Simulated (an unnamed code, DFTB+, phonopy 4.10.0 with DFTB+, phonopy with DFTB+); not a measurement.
# N (P6_3/mmc): a ladder of cost for phonons, part 3 of 6

Aim: how near do cheap force models come to DFT for the phonons of N (P6_3/mmc)?

unnamed code; DFT LDA, scalar-relativistic, plane waves, PAW (first level; the others are named where they enter).

So far. Step 5 (Relaxing the cell and atoms): Little changed from the start: no atom moved by 0.005 Å and no cell edge by 0.1 %. Step 6 (Tight relaxation): The pressure is down to 0.002 GPa, small enough for phonons.

### 7. Reference phonons by linear response

Linear response needs no supercell and no finite shift, so it serves as the reference. The response to a field is asked too, for the Born charges and infrared strengths.

The input, input.yaml:

```yaml
crystal:
  lattice:
    - [3.5186758859, 2.5e-09, 0.0]
    - [-1.7593379451, 3.0472627037, 0.0]
    - [0.0, 0.0, 6.8485922543]
  atoms:
    - { symbol: "N", position: [0.3333333333, 0.6666666667, 0.3298756474] }
    - { symbol: "N", position: [0.3333333333, 0.6666666667, 0.1701243526] }
    - { symbol: "N", position: [0.6666666667, 0.3333333333, 0.8298756474] }
    - { symbol: "N", position: [0.6666666667, 0.3333333333, 0.6701243526] }
kpoints:
  mp_grid: { grid: [6, 6, 4] }
hamiltonian:
  xc: lda
scf:
  occupations: { method: fixed }
output:
  eigenvalues: true
phonons:
  method: dfpt
  dielectric: true
  rigid_motions: translations
  qmesh: [3, 3, 2]
  temperatures: { t_max: 1000, t_step: 50 }
  qpath:
    path:
      - [[0.0, 0.0, 0.0], [0.5, 0.0, 0.0], [0.33333333, 0.33333333, 0.0], [0.0, 0.0, 0.0], [0.0, 0.0, 0.5], [0.5, 0.0, 0.5], [0.33333333, 0.33333333, 0.5], [0.0, 0.0, 0.5]]
      - [[0.5, 0.0, 0.5], [0.5, 0.0, 0.0]]
      - [[0.33333333, 0.33333333, 0.5], [0.33333333, 0.33333333, 0.0]]
    npoints: 12
```

Command:

```sh
> dft run input.yaml --threads 2 --pin off --max-ram 5120MiB --backend cpu --events-out ev --progress --plain --runs-dir out
```

Numbers of over 12 decimals in the logs are rounded to 6 here.

The program printed:

```text
[...]
Crystal: 4 atoms, lattice volume = 73.433 Å³
Basis set: ecut = 420 eV, 1421 PW (Γ), exchange–correlation on 48×48×96 points (8 copies of the dense FFT grid, shifted against one another)
Bands: 14, of which v1, the nominal top of the filled ones, is band 10 counted from 1 (9 counted from 0)
Symmetry: 24 space group operations
k-points: 47 of 144 (irreducible under 2 space group operations, time reversal used)
[...]
SCF iter   1: F=—  HF=-1494.518322 eV  |F-HF|=—  |Δ(HF+E_count)|=         —  Δρ=7.38e-3  dr2=4.39e-2  ethr=1.77e-3  ⟨swp⟩=3.4  Hψ=3084  notcnv=0  defer=53
[...]
SCF iter   8: F=-1494.503938 eV  HF=-1494.503938 eV  |F-HF|=3.87e-12  |Δ(HF+E_count)|=  9.41e-11  Δρ=1.22e-7  dr2=6.89e-12  ethr=1.00e-12  ⟨swp⟩=7.0  Hψ=3606  notcnv=0
SCF 1 converged in 8 iterations: F = -1494.503938 eV  dr2 = 6.89e-12
[...]
DFPT response loops at Γ: preconditioner auto → none (the input reference at scf.mixing.eps_inf says where Resta's filter doesn't serve); β = 0.50; Broyden in place of MSR1
NSCF: frozen V_eff on 21 k-points
[...]
DFPT response loops at q = (0, 0, -0.5) (fractional): preconditioner auto → Resta (q_TF=auto, 2.197 Å⁻¹)  ε∞=3.1 (no band partly filled); β = 1.00, the filter's whole step (`scf.mixing.beta` (0.50) is not read by the response loops at its default; to damp them type it under 1.00, their step now; it binds the ground state too); Broyden in place of MSR1
[...]
SCF converged after 8 iterations
Free energy (F): -1494.503938 eV
[...]
Internal energy: -1494.503938 eV  (E = F + TS)
E sigma→0 (E₀):  -1494.503938 eV
Fermi energy:    -4.290412 eV
[...]
--- Band table (eV; the first three rows and the last of 47) ---
  k-point 0: bands = [... 6 lower, -6.1509, -6.0318, -6.0318, -4.2904, 3.6177, 3.6177, 4.1313, 4.1313]
  k-point 1: bands = [... 6 lower, -6.0496, -6.0496, -5.8100, -4.5041, 3.6896, 3.6896, 4.0528, 4.0528]
  k-point 2: bands = [... 6 lower, -6.0923, -6.0923, -5.0725, -5.0725, 3.8676, 3.8676, 3.8676, 3.8676]
  k-point 46: bands = [... 6 lower, -6.4771, -6.3535, -5.0406, -4.6392, 2.3997, 2.9995, 3.2554, 3.8009]
--- Phonons (Γ-DFPT): 2 representative perturbations + reference, on 47 of 144 k-points (Σ response iterations 6) ---
  k mesh reduced under 2 symmetry operations, with k and −k counted as one. Each operation leaves every solved perturbation unchanged. A smaller set is not considered because the run solves the response to a homogeneous field
  ASR residual: 1.342e-4 → 0.000e0 eV/Å²; symmetrization residual: 3.535e-6 eV/Å²
  ASR residual per site (eV/Å²): 1.34e-4 1.34e-4 1.34e-4 1.34e-4
  Γ frequencies (cm⁻¹): -69.10 -69.10 0.00 0.00 0.00 80.36 80.36 92.55 106.20 106.20 2379.12 2380.86
  ε∞ (high-frequency dielectric tensor):
        1.661570     0.000000     0.000000
        0.000000     1.661570     0.000000
        0.000000     0.000000     2.025693
  softest optical mode at Γ: -69.10 cm⁻¹; the repairs (sum rule, projections) moved no ω² at Γ by more than (1.85 cm⁻¹)²
  Born effective charges Z* (e; rows j = field, columns β = displacement):
    site 0:
         0.00000    0.00000    0.00000
        -0.00000    0.00000    0.00000
         0.00000    0.00000    0.00000
    site 1:
         0.00000   -0.00000   -0.00000
         0.00000    0.00000   -0.00000
        -0.00000   -0.00000    0.00000
    site 2:
         0.00000   -0.00000    0.00000
         0.00000    0.00000   -0.00000
        -0.00000   -0.00000    0.00000
    site 3:
         0.00000   -0.00000    0.00000
        -0.00000    0.00000    0.00000
        -0.00000    0.00000    0.00000
  Z* charge neutrality: 7.598e-5 e pre-enforcement
  k-mesh period / interband length: 21.1 Å / 0.64 Å = 32.80 at k = (0.0000, -0.5000, 0.0000), direct gap 6.618 eV — 14 or more, which is no proof of convergence
  optical modes at Γ without the LO–TO term, one row a degenerate level:
      ω (cm⁻¹)  modes    IR ((D/Å)²/amu)
        -69.10      2             0.0000
         80.36      2             0.0000
         92.55      1             0.0000
        106.20      2             0.0000
       2379.12      1             0.0000
       2380.86      1             0.0000
  optical modes at Γ + LO–TO along q̂ = [1.0000, 0.0000, 0.0000]:
      ω (cm⁻¹)  modes    IR ((D/Å)²/amu)
        -69.10      2             0.0000
         80.36      2             0.0000
         92.55      1             0.0000
        106.20      2             0.0000
       2379.12      1             0.0000
       2380.86      1             0.0000
  optical modes at Γ + LO–TO along q̂ = [0.0000, 1.0000, 0.0000]:
      ω (cm⁻¹)  modes    IR ((D/Å)²/amu)
        -69.10      2             0.0000
         80.36      2             0.0000
         92.55      1             0.0000
        106.20      2             0.0000
       2379.12      1             0.0000
       2380.86      1             0.0000
  optical modes at Γ + LO–TO along q̂ = [0.0000, 0.0000, 1.0000]:
      ω (cm⁻¹)  modes    IR ((D/Å)²/amu)
        -69.10      2             0.0000
         80.36      2             0.0000
         92.55      1             0.0000
        106.20      2             0.0000
       2379.12      1             0.0000
       2380.86      1             0.0000
--- Phonons (arbitrary-q DFPT): 6 irreducible q on the 3×3×2 mesh ---
  q = [0.0000, 0.0000, 0.0000] (star 1, of the zone-centre solve; hermiticity 2.42e-8, symmetrization 2.01e-8): -69.10 -69.10 -0.00 0.00 0.00 80.36 80.36 92.55 106.20 106.20 2379.12 2380.86
  q = [0.0000, 0.0000, -0.5000] (star 1, 2 solved perturbations in 71 linear systems a pass and spin channel, the states on 47 of 144 k-point pairs; hermiticity 4.85e-9, symmetrization 2.42e-9): -40.88 -40.88 -40.88 -40.88 66.46 66.46 90.77 90.77 90.77 90.77 2379.99 2379.99
  q = [0.0000, 0.3333, 0.0000] (star 6, 3 solved perturbations on 84 of 144 k-point pairs; hermiticity 1.62e-8, symmetrization 2.35e-9): -85.61 -74.82 -35.43 24.25 61.36 86.99 89.01 90.73 108.52 113.66 2378.19 2378.58
[...]
sum rule: each row above includes the acoustic sum rule's correction from the zone centre's row sums; it moved no ω² by more than (1.61 cm⁻¹)²
  mesh force constants: q→R imaginary residual 1.30e-16; ASR residual 1.342e-4 → 0.000e0 eV/Å²; symmetrization residual 2.842e-14 eV/Å²
  interpolated dispersion: 111 rows × 12 modes
  density of states and harmonic sums: on the 21×21×10 q-mesh, interpolated from the force constants of a 3×3×2 supercell (no non-analytic term)
  largest difference from the sums on the solved wave vectors: F 8.43e-2 eV, S 1.08e-4 and C_V 2.33e-5 eV/K
  zero-point energy: 0.329155 eV/cell   skipped modes (ω ≤ 0): 864, of them read as no rigid motion or as one in doubt: 861 (2.991e0 modes/cell left out, lowest -100.42 cm⁻¹)   left out of the sums: 2.49e-1 of the cell's modes: C_V's classical limit lies that fraction below 3 k_B per atom; for a crystal, a wire or a layer, F and S can be off by more, and a phonons.interpolated_qmesh denser along its periods is the remedy for the sampling
```

The job ended after 14 s (2 threads of AMD EPYC 9R45, shared host; peak memory 0.57 GiB; 27 s of CPU time).

Numbers from this step:

* sum-rule residual before enforcement: 1.34e-4 eV/Å²
* miss of the charge sum rule: 7.60e-5 e
* lowest frequency on the path: -100.4 cm⁻¹
* share of modes beyond 3i cm⁻¹ on the dense interpolated mesh: 0.2489
* highest optical zone-centre mode (no LO-TO term): 2381 cm⁻¹
* lowest optical zone-centre mode: -69.1 cm⁻¹
* mean high-frequency dielectric constant: 1.783
* largest Born charge in size (third of the trace): 0 e
* lowest mode on the q mesh (acoustic ones at the zone centre apart): -100.4 cm⁻¹

Frequencies (cm⁻¹) at each irreducible wavevector; negative means imaginary. Frequencies by wavevector:

```
     q (fractions)  star  mode 1  mode 2  mode 3  mode 4  mode 10  mode 11  mode 12
             0 0 0     1   -69.1   -69.1       0       0    106.2     2379     2381
          0 0 -0.5     1  -40.88  -40.88  -40.88  -40.88    90.77     2380     2380
        0 0.3333 0     6  -85.61  -74.82  -35.43   24.25    113.7     2378     2379
     0 0.3333 -0.5     6  -47.69  -47.69   16.01   16.01    98.98     2378     2378
   0.3333 0.3333 0     2  -100.4  -58.53  -58.53   48.11    121.9     2378     2378
0.3333 0.3333 -0.5     2   -48.3   -48.3   27.72   27.72      104     2378     2378
```

No LO-TO term; unit eigenvectors of the mass-weighted matrix. Modes at Γ (negative means imaginary):

```
mode  frequency (cm⁻¹)
   1             -69.1
   2             -69.1
   3               0.0
   4               0.0
   5               0.0
   6              80.4
   7              80.4
   8              92.6
   9             106.2
  10             106.2
  11            2379.1
  12            2380.9
```

Displacements in mode 1 (-69.1 cm⁻¹), the largest set to 1:
```
N1  -1.00  0.17  0.00
N2   1.00 -0.17  0.00
N3   1.00 -0.17  0.00
N4  -1.00  0.17  0.00
```

Displacements in mode 9 (106.2 cm⁻¹), the largest set to 1:
```
N1   1.00  0.08  0.00
N2  -1.00 -0.08  0.00
N3   1.00  0.08  0.00
N4  -1.00 -0.08  0.00
```

The lowest mode on the 3×3×2 mesh, acoustic ones at Γ apart, is imaginary, 100i cm⁻¹.

### 8. Relaxing the atoms, DFTB+ GFN1-xTB

The cell is kept, and the atoms are brought to rest at this level, so that the force constants belong to its own geometry. Extended tight binding keeps a minimal basis and fitted matrix elements, to save cost against DFT; its parameters were fitted to molecules.

This step: GFN1-xTB tight binding, periodic (DFTB+ 25.1).

The input, relax.py:

```python
import os
import numpy as np
from ase.io import read, write
from ase.units import Rydberg
from ase.calculators.dftb import Dftb
from ase.constraints import FixSymmetry
from ase.optimize import BFGS

def calculator(label):
    return Dftb(label=label, directory=label, kpts={'size': (6, 6, 4), 'gamma': True}, Hamiltonian_='xTB', Hamiltonian_Method='GFN1-xTB', Hamiltonian_SCCTolerance=1e-8, Hamiltonian_MaxSCCIterations=200, Hamiltonian_Filling='Fermi { Temperature [K] = 300 }', Hamiltonian_Mixer='Broyden { MixingParameter = 0.1 }')

atoms = read('POSCAR')
atoms.set_constraint(FixSymmetry(atoms))
atoms.calc = calculator('relax')
opt = BFGS(atoms, trajectory='relax.traj')
if not opt.run(fmax=0.002, steps=60):
    raise RuntimeError('relaxation not converged')
print('cell', atoms.cell.cellpar().round(4), 'volume per atom', round(atoms.get_volume() / len(atoms), 4))
atoms.set_constraint()
if not os.environ.get('OMPI_COMM_WORLD_RANK', '0').strip('0'):
    write('POSCAR_relaxed', atoms, format='vasp', direct=True, parallel=False)
```

The input, POSCAR:

```
N 
 1.0000000000000000
     3.5186758859388894    0.0000000024785924   -0.0000000000000000
    -1.7593379451159687    3.0472627036674980    0.0000000000000000
    -0.0000000000000000   -0.0000000000000000    6.8485922543431874
 N  
   4
Direct
  0.3333333333333332  0.6666666666666665  0.3298756474261306
  0.3333333333333332  0.6666666666666665  0.1701243525738694
  0.6666666666666665  0.3333333333333333  0.8298756474261305
  0.6666666666666665  0.3333333333333333  0.6701243525738694
```

Command:

```sh
> OMP_NUM_THREADS=2 python relax.py
```

The program printed:

```text
[clock times left out]
Step          Energy          fmax
BFGS:    0     -344.869371        0.642244
BFGS:    1     -344.844527        1.934127
BFGS:    2     -344.872129        0.035175
BFGS:    3     -344.872138        0.001979
cell [  3.5187   3.5187   6.8486  90.      90.     120.    ] volume per atom 18.3582
```

The steps of the relaxation:

```
step  energy less that of the first step (eV)  largest force (eV/Å)
   1                                   0.0000                0.6422
   2                                   0.0248                1.9341
   3                                  -0.0028                0.0352
   4                                  -0.0028                0.0020
```

The free energy falls by 0.7 meV an atom, and the optimiser's largest gradient ends at 0.002 eV/Å.

### 9. Forces on displaced supercells, DFTB+ GFN1-xTB

Moving one atom of a 3×3×2 supercell by 0.03 Å and reading all forces gives a row of force constants; symmetry keeps the number of cells small.

The input, forces.py:

```python
import os
import numpy as np
from ase.io import read, write
from ase.units import Rydberg
from ase.calculators.dftb import Dftb
from glob import glob

def calculator(label):
    return Dftb(label=label, directory=label, kpts={'size': (2, 2, 2), 'gamma': True}, Hamiltonian_='xTB', Hamiltonian_Method='GFN1-xTB', Hamiltonian_SCCTolerance=1e-8, Hamiltonian_MaxSCCIterations=200, Hamiltonian_Filling='Fermi { Temperature [K] = 300 }', Hamiltonian_Mixer='Broyden { MixingParameter = 0.1 }')

forces = []
for name in sorted(glob('POSCAR-*')):
    atoms = read(name, format='vasp')
    atoms.calc = calculator(name.replace('POSCAR', 'disp'))
    forces.append(atoms.get_forces())
    print(name, 'energy', round(atoms.get_potential_energy(), 6), 'eV  largest force', round(float(abs(forces[-1]).max()), 5), 'eV/A', flush=True)
np.save('forces.npy', np.array(forces))
```

The input, POSCAR:

```
N 
 1.0000000000000000
     3.5186758901365067    0.0000000000000000    0.0000000000000000
    -1.7593379200682533    3.0472627229757947    0.0000000000000000
     0.0000000000000000    0.0000000000000000    6.8485923000000000
 N  
   4
Direct
  0.3333333333333333  0.6666666666666666  0.3301910000000000
  0.3333333333333333  0.6666666666666666  0.1698090000000000
  0.6666666666666666  0.3333333333333333  0.8301910000000000
  0.6666666666666666  0.3333333333333333  0.6698089999999999
```

The input, displace.py:

```python
import phonopy
from phonopy.interface.calculator import read_crystal_structure, write_supercells_with_displacements
cell, info = read_crystal_structure('POSCAR', interface_mode='vasp')
ph = phonopy.Phonopy(cell, supercell_matrix=[3, 3, 2], primitive_matrix='P')
ph.generate_displacements(distance=0.03)
write_supercells_with_displacements('vasp', ph.supercell, ph.supercells_with_displacements)
ph.save('phonopy_disp.yaml')
print(len(ph.supercells_with_displacements), 'displaced supercells of', len(ph.supercell), 'atoms')
```

Command:

```sh
> python displace.py
> OMP_NUM_THREADS=2 python forces.py
```

The program printed:

```text
POSCAR-001 energy -6207.659336 eV  largest force 3.17371 eV/A
POSCAR-002 energy -6207.655202 eV  largest force 3.77758 eV/A
```

The largest force components lie between 3.2 and 3.8 eV/Å.

### 10. From forces to phonons, DFTB+ GFN1-xTB

Forces over shifts give the constants, symmetry fills in the rest, and the drift of the forces is removed so that the acoustic modes vanish at Γ. Only wavevectors that fit the supercell are exact.

The input, phonons.py:

```python
import numpy as np
import phonopy

ph = phonopy.load('phonopy_disp.yaml', produce_fc=False, is_nac=False)
f = np.load('forces.npy')
ph.forces = f - f.mean(axis=1, keepdims=True)
ph.produce_force_constants()
ph.symmetrize_force_constants()
ph.run_mesh([3, 3, 2], is_gamma_center=True)
m = ph.get_mesh_dict()
for q, w, x in zip(m['qpoints'], m['weights'], m['frequencies']):
    print('q', np.round(q, 4), 'weight', w, 'THz', np.round(x, 3))
ph.run_mesh([15, 15, 15], is_gamma_center=True)
ph.run_thermal_properties(temperatures=[100, 300], cutoff_frequency=0.05)
for t, F, S, C in zip(*ph.thermal_properties.thermal_properties):
    print(f'T {t:.0f} K  F {F:.3f} kJ/mol  S {S:.3f} J/K/mol  Cv {C:.3f} J/K/mol')
```

Command:

```sh
> python phonons.py
```

The program printed:

```text
<dir> DeprecationWarning: get_mesh_dict() is deprecated. Use the mesh property to access the Mesh result object; its qpoints, weights, frequencies, eigenvectors, and group_velocities attributes replace the dict keys.
  m = ph.get_mesh_dict()
q [0. 0. 0.] weight 1 THz [-3.598 -3.598 -3.034 -3.034  0.     0.     0.     1.375  1.375  1.851
 71.424 71.442]
q [0.3333 0.     0.    ] weight 6 THz [-3.643 -3.553 -3.181 -2.99   0.372  1.014  1.068  1.533  1.595  1.742
 71.428 71.438]
q [0.3333 0.3333 0.    ] weight 2 THz [-3.685 -3.391 -3.391 -2.945  0.856  1.381  1.381  1.473  1.473  1.762
 71.433 71.433]
q [ 0.   0.  -0.5] weight 1 THz [-3.349 -3.349 -3.349 -3.349  1.044  1.044  1.044  1.044  1.276  1.276
 71.433 71.433]
q [ 0.3333  0.     -0.5   ] weight 6 THz [-3.361 -3.361 -3.344 -3.344  0.779  0.779  1.198  1.198  1.749  1.749
 71.433 71.433]
q [ 0.3333  0.3333 -0.5   ] weight 2 THz [-3.369 -3.369 -3.334 -3.334  0.486  0.486  1.465  1.465  1.858  1.858
 71.433 71.433]
T 100 K  F 25.532 kJ/mol  S 81.219 J/K/mol  Cv 48.284 J/K/mol
T 300 K  F 2.933 kJ/mol  S 135.301 J/K/mol  Cv 49.722 J/K/mol
```

Numbers from this step:

```yaml
share_of_modes_beyond_3i_cm_minus1_on_the_dense_interpolated_mesh: 0.3333
lowest_frequency_on_the_path: -122.9 cm⁻¹
highest_optical_zone_centre_mode_no_lo_to_term: 2383 cm⁻¹
lowest_optical_zone_centre_mode: -120.0 cm⁻¹
lowest_mode_on_the_q_mesh_acoustic_ones_at_the_zone_centre_apart: -122.9 cm⁻¹
```

No LO-TO term; unit eigenvectors of the mass-weighted matrix. Modes at Γ (negative means imaginary):

```
mode  frequency (cm⁻¹)
   1            -120.0
   2            -120.0
   3            -101.2
   4            -101.2
   5               0.0
   6               0.0
   7               0.0
   8              45.9
   9              45.9
  10              61.7
  11            2382.4
  12            2383.1
```

Displacements in mode 1 (-120.0 cm⁻¹), the largest set to 1:
```
N1   1.00 -0.30  0.00
N2  -1.00  0.30  0.00
N3  -1.00  0.30  0.00
N4   1.00 -0.30  0.00
```

Displacements in mode 12 (2383.1 cm⁻¹), the largest set to 1:
```
N1   0.00  0.00 -1.00
N2   0.00  0.00  1.00
N3   0.00  0.00 -1.00
N4   0.00  0.00  1.00
```

Frequencies (cm⁻¹) at each irreducible wavevector; negative means imaginary. Frequencies by wavevector:

```
     q (fractions)  star  mode 1  mode 2  mode 3  mode 4  mode 10  mode 11  mode 12
             0 0 0     1    -120    -120  -101.2  -101.2    61.75     2382     2383
        0.3333 0 0     6  -121.5  -118.5  -106.1  -99.73    58.12     2383     2383
   0.3333 0.3333 0     2  -122.9  -113.1  -113.1  -98.24    58.77     2383     2383
          0 0 -0.5     1  -111.7  -111.7  -111.7  -111.7    42.56     2383     2383
     0.3333 0 -0.5     6  -112.1  -112.1  -111.5  -111.5    58.34     2383     2383
0.3333 0.3333 -0.5     2  -112.4  -112.4  -111.2  -111.2    61.97     2383     2383
```

Phonopy, no LO-TO term. Phonon branches along the path, in cm⁻¹:

```
    point  branch 1  branch 2  branch 3  branch 4  branch 9  branch 10  branch 11  branch 12
        Γ      -120      -120      -101      -101        46         62       2382       2383
  halfway      -121      -119      -104      -100        51         60       2382       2383
        M      -122      -118      -108       -99        54         55       2383       2383
  halfway      -122      -116      -110       -99        54         57       2383       2383
        K      -123      -113      -113       -98        49         59       2383       2383
  halfway      -122      -119      -106      -100        52         59       2382       2383
        Γ      -120      -120      -101      -101        46         62       2382       2383
  halfway      -118      -118      -105      -105        43         57       2382       2383
        A      -112      -112      -112      -112        43         43       2383       2383
  halfway      -112      -112      -112      -112        54         54       2383       2383
        L      -112      -112      -111      -111        62         62       2383       2383
  halfway      -112      -112      -111      -111        62         62       2383       2383
        H      -112      -112      -111      -111        62         62       2383       2383
  halfway      -112      -112      -112      -112        56         56       2383       2383
        A      -112      -112      -112      -112        43         43       2383       2383
jump to L      -112      -112      -111      -111        62         62       2383       2383
  halfway      -119      -116      -109      -104        56         62       2383       2383
        M      -122      -118      -108       -99        54         55       2383       2383
jump to H      -112      -112      -111      -111        62         62       2383       2383
  halfway      -120      -112      -112      -103        58         58       2383       2383
        K      -123      -113      -113       -98        49         59       2383       2383
```

The thermal lines of the log leave the imaginary modes out and are not taken as results.

The highest mode goes from 2380.9 cm⁻¹ in the first level to 2383.1 cm⁻¹ in the same cell, which was relaxed with LDA and not with GFN1-xTB.

(Part 3 of 6 ends here.)

[Host names and launcher messages were left out of these logs when they were recorded.]

[Logs are printed without paths, hosts, clocks, repeated set-up lines and the standing remarks that a program may print on its own settings, such as how far it seeks lower states.]

[Hosts, paths, dates, database ids (printed as entryN), source tags and the programs' standing remarks are cut or masked in the printed files.]
